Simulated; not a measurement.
Computed results, one entry a study.

```json
{"subject": "Fe3P: which magnetic order is lowest", "lattice_ang": [[-4.5496, 4.5496, 2.1947], [4.5496, -4.5496, 2.1947], [4.5496, 4.5496, -2.1947]], "atoms": [["Fe", 0.5288, 0.8635, 0.3885], ["Fe", 0.1365, 0.525, 0.6653], ["Fe", 0.8597, 0.4712, 0.3347], ["Fe", 0.475, 0.1403, 0.6115], ["Fe", 0.9563, 0.9102, 0.3879], ["Fe", 0.0898, 0.4776, 0.046], ["Fe", 0.4316, 0.0437, 0.954], ["Fe", 0.5224, 0.5684, 0.6121], ["Fe", 0.1579, 0.1794, 0.815], ["Fe", 0.8206, 0.6356, 0.9785], ["Fe", 0.6571, 0.8421, 0.0215], ["Fe", 0.3644, 0.3429, 0.185], ["P", 0.9608, 0.7095, 0.6637], ["P", 0.2905, 0.9542, 0.2513], ["P", 0.7029, 0.0392, 0.7487], ["P", 0.0458, 0.2971, 0.3363]], "method": "PBEsol; plane-wave spin-polarised DFT, collinear, default PAW files, self-consistent single point (and 2 further levels or steps)", "program": "unnamed code", "settings_of_one_run": "cutoff 420 eV, 10×10×10 k-mesh, Fermi-Dirac occupations, smearing width 0.15 eV, start orbitals atoms, PAW set soft 2", "cost": "6 runs, 38 min in all on 1 × NVIDIA GB200 with 32 threads of Arm Neoverse V2, shared host (the runs of this entry)", "notes": "In doubt: warnings of the run leave room for a lower electronic state (in some of the runs), so energies may not be the lowest and differences between runs may mislead. The run is spin-polarised, with a total moment of -22.68 μB a cell. The program’s warnings: other magnetic order. Functional: PBEsol. Moments collapse or turn in other orders of this system. The cell is a computed entry of a database, at its computed volume; whether it is the phase that this substance takes at low temperature was not checked, so the results belong to this structure alone.", "results": {"lowest_state_found": "ferromagnetic (initial antiferro +−++−−−−+++−)", "largest_site_moment_in_that_state": "2.23 μB", "net_moment_a_cell_in_that_state": "-22.7 μB"}}
```

```json
{"subject": "Magnetic state of GdB4 from several starts", "lattice_ang": [[5.0473, -5.0473, 0.0], [5.0473, 5.0473, 0.0], [0.0, 0.0, 4.045]], "atoms": [["Gd", 0.183, 0.817, 0.0], ["Gd", 0.817, 0.183, 0.0], ["Gd", 0.683, 0.683, 0.0], ["Gd", 0.317, 0.317, 0.0], ["B", 0.5, 0.0, 0.7966], ["B", 0.0, 0.5, 0.7966], ["B", 0.5, 0.0, 0.2034], ["B", 0.0, 0.5, 0.2034], ["B", 0.3246, 0.0385, 0.5], ["B", 0.6754, 0.9615, 0.5], ["B", 0.8246, 0.4615, 0.5], ["B", 0.1754, 0.5385, 0.5], ["B", 0.5385, 0.1754, 0.5], ["B", 0.4615, 0.8246, 0.5], ["B", 0.9615, 0.6754, 0.5], ["B", 0.0385, 0.3246, 0.5], ["B", 0.0875, 0.0875, 0.5], ["B", 0.9125, 0.9125, 0.5], ["B", 0.5875, 0.4125, 0.5], ["B", 0.4125, 0.5875, 0.5]], "method": "PBEsol with U = 6 eV on Gd f; plane-wave spin-polarised DFT, collinear, default PAW files, self-consistent single point (and 2 further levels or steps)", "program": "unnamed code", "settings_of_one_run": "cutoff 420 eV, 6×6×12 k-mesh, Fermi-Dirac occupations, smearing width 0.1 eV, search for lower states off, start orbitals atoms, PAW set soft 2", "notes": "The program’s warnings: filled band counts differ across k points and structure snapped to symmetry. Functional: PBEsol with U = 6 eV on Gd f. The cell is a computed entry of a database, at its computed volume; whether it is the phase that this substance takes at low temperature was not checked, so the results belong to this structure alone. The program’s own search for lower states was off in the run that this rests on. The 4f shell is half filled, so it carries no orbital moment to first order.", "results": {"lowest_state_found": "antiferromagnetic (initial antiferro +−+−)", "largest_site_moment_in_that_state": "7.00 μB", "net_moment_a_cell_in_that_state": "0 μB", "next_state": "antiferromagnetic, 6.65 meV a magnetic atom higher"}}
```

```json
{"subject": "Ni3P2O8: parallel and opposed starts", "lattice_ang": [[5.831, 0.0, 0.0], [0.0, 4.6978, 0.0], [-0.1992, 0.0, 10.1078]], "atoms": [["Ni", 0.5, 0.0, 0.0], ["Ni", 0.5, 0.5, 0.5], ["Ni", 0.2382, 0.9867, 0.2749], ["Ni", 0.7618, 0.4867, 0.2251], ["Ni", 0.7618, 0.0133, 0.7251], ["Ni", 0.2382, 0.5133, 0.7749], ["P", 0.2396, 0.4232, 0.0945], ["P", 0.7604, 0.9232, 0.4055], ["P", 0.7604, 0.5768, 0.9055], ["P", 0.2396, 0.0768, 0.5945], ["O", 0.2464, 0.7483, 0.0971], ["O", 0.7536, 0.2483, 0.4029], ["O", 0.7536, 0.2517, 0.9029], ["O", 0.2464, 0.7517, 0.5971], ["O", 0.2403, 0.1996, 0.4541], ["O", 0.7597, 0.6996, 0.0459], ["O", 0.7597, 0.8004, 0.5459], ["O", 0.2403, 0.3004, 0.9541], ["O", 0.041, 0.296, 0.1715], ["O", 0.959, 0.796, 0.3285], ["O", 0.959, 0.704, 0.8285], ["O", 0.041, 0.204, 0.6715], ["O", 0.4489, 0.2705, 0.1538], ["O", 0.5511, 0.7705, 0.3462], ["O", 0.5511, 0.7295, 0.8462], ["O", 0.4489, 0.2295, 0.6538]], "method": "PBEsol with U = 6 eV on Ni d; plane-wave spin-polarised DFT, collinear, default PAW files, self-consistent single point (and 2 further levels or steps)", "program": "unnamed code", "settings_of_one_run": "cutoff 420 eV, 6×8×4 k-mesh, Fermi-Dirac occupations, smearing width 0.05 eV, start orbitals atoms, PAW set soft 2", "cost": "7 runs, 2.2 min in all on 1 × NVIDIA GB200 with 32 threads of Arm Neoverse V2, shared host (the runs of this entry)", "notes": "In doubt: couplings from runs with rigid moments are approximate, which bears on exchange couplings and what follows from them; warnings of the run leave room for a lower electronic state (in some of the runs), so energies may not be the lowest and differences between runs may mislead. Functional: PBEsol with U = 6 eV on Ni d. The cell is a database entry; whether it is the phase that this substance takes at low temperature was not checked, so the results belong to this structure alone. A coupling run on the lowest state with moments reads a negative rotation (-15 meV a cell at q = (0.33, 0.00, -0.25) of its cell, a point of a coarse mesh), so another order, collinear or not, may lie lower; for orders in the ranking the self-consistent energies outweigh this reading.", "results": {"lowest_state_found": "antiferromagnetic (initial antiferro +−−+−+)", "largest_site_moment_in_that_state": "1.69 μB", "net_moment_a_cell_in_that_state": "0 μB", "next_state": "antiferromagnetic, 0.616 meV a magnetic atom higher"}}
```

Measured cost of this study's runs, whether or not they are used above (PBEsol+U, spin-polarised, GdB4, 20 atoms, k-mesh 6×6×12, cutoff 420 eV), all on 1 × NVIDIA GB200 (shared by up to 2 runs) with 32 threads of Arm Neoverse V2, shared host:

| run | runs | wall time |
| --- | --- | --- |
| SCF | 3 | 4 to 4.6 s each |
| SCF, exchange couplings and bands, from a saved state | 1 | 2.5 min |

Each time is that of one step. Some steps read the files of earlier runs, which need not all be listed here.

[Logs and program files are shortened in this print: banners, set-up blocks, solver, clock and traceback lines can be left out without a mark of their own.]

[Logs are printed without paths, hosts, clocks, repeated set-up lines and the standing remarks that a program may print on its own settings, such as how far it seeks lower states.]

[Hosts, paths, dates, database ids (printed as entryN), source tags and the programs' standing remarks are cut or masked in the printed files.]

[Where a cell is said to come from a database of computed structures, the database is the Materials Project.]
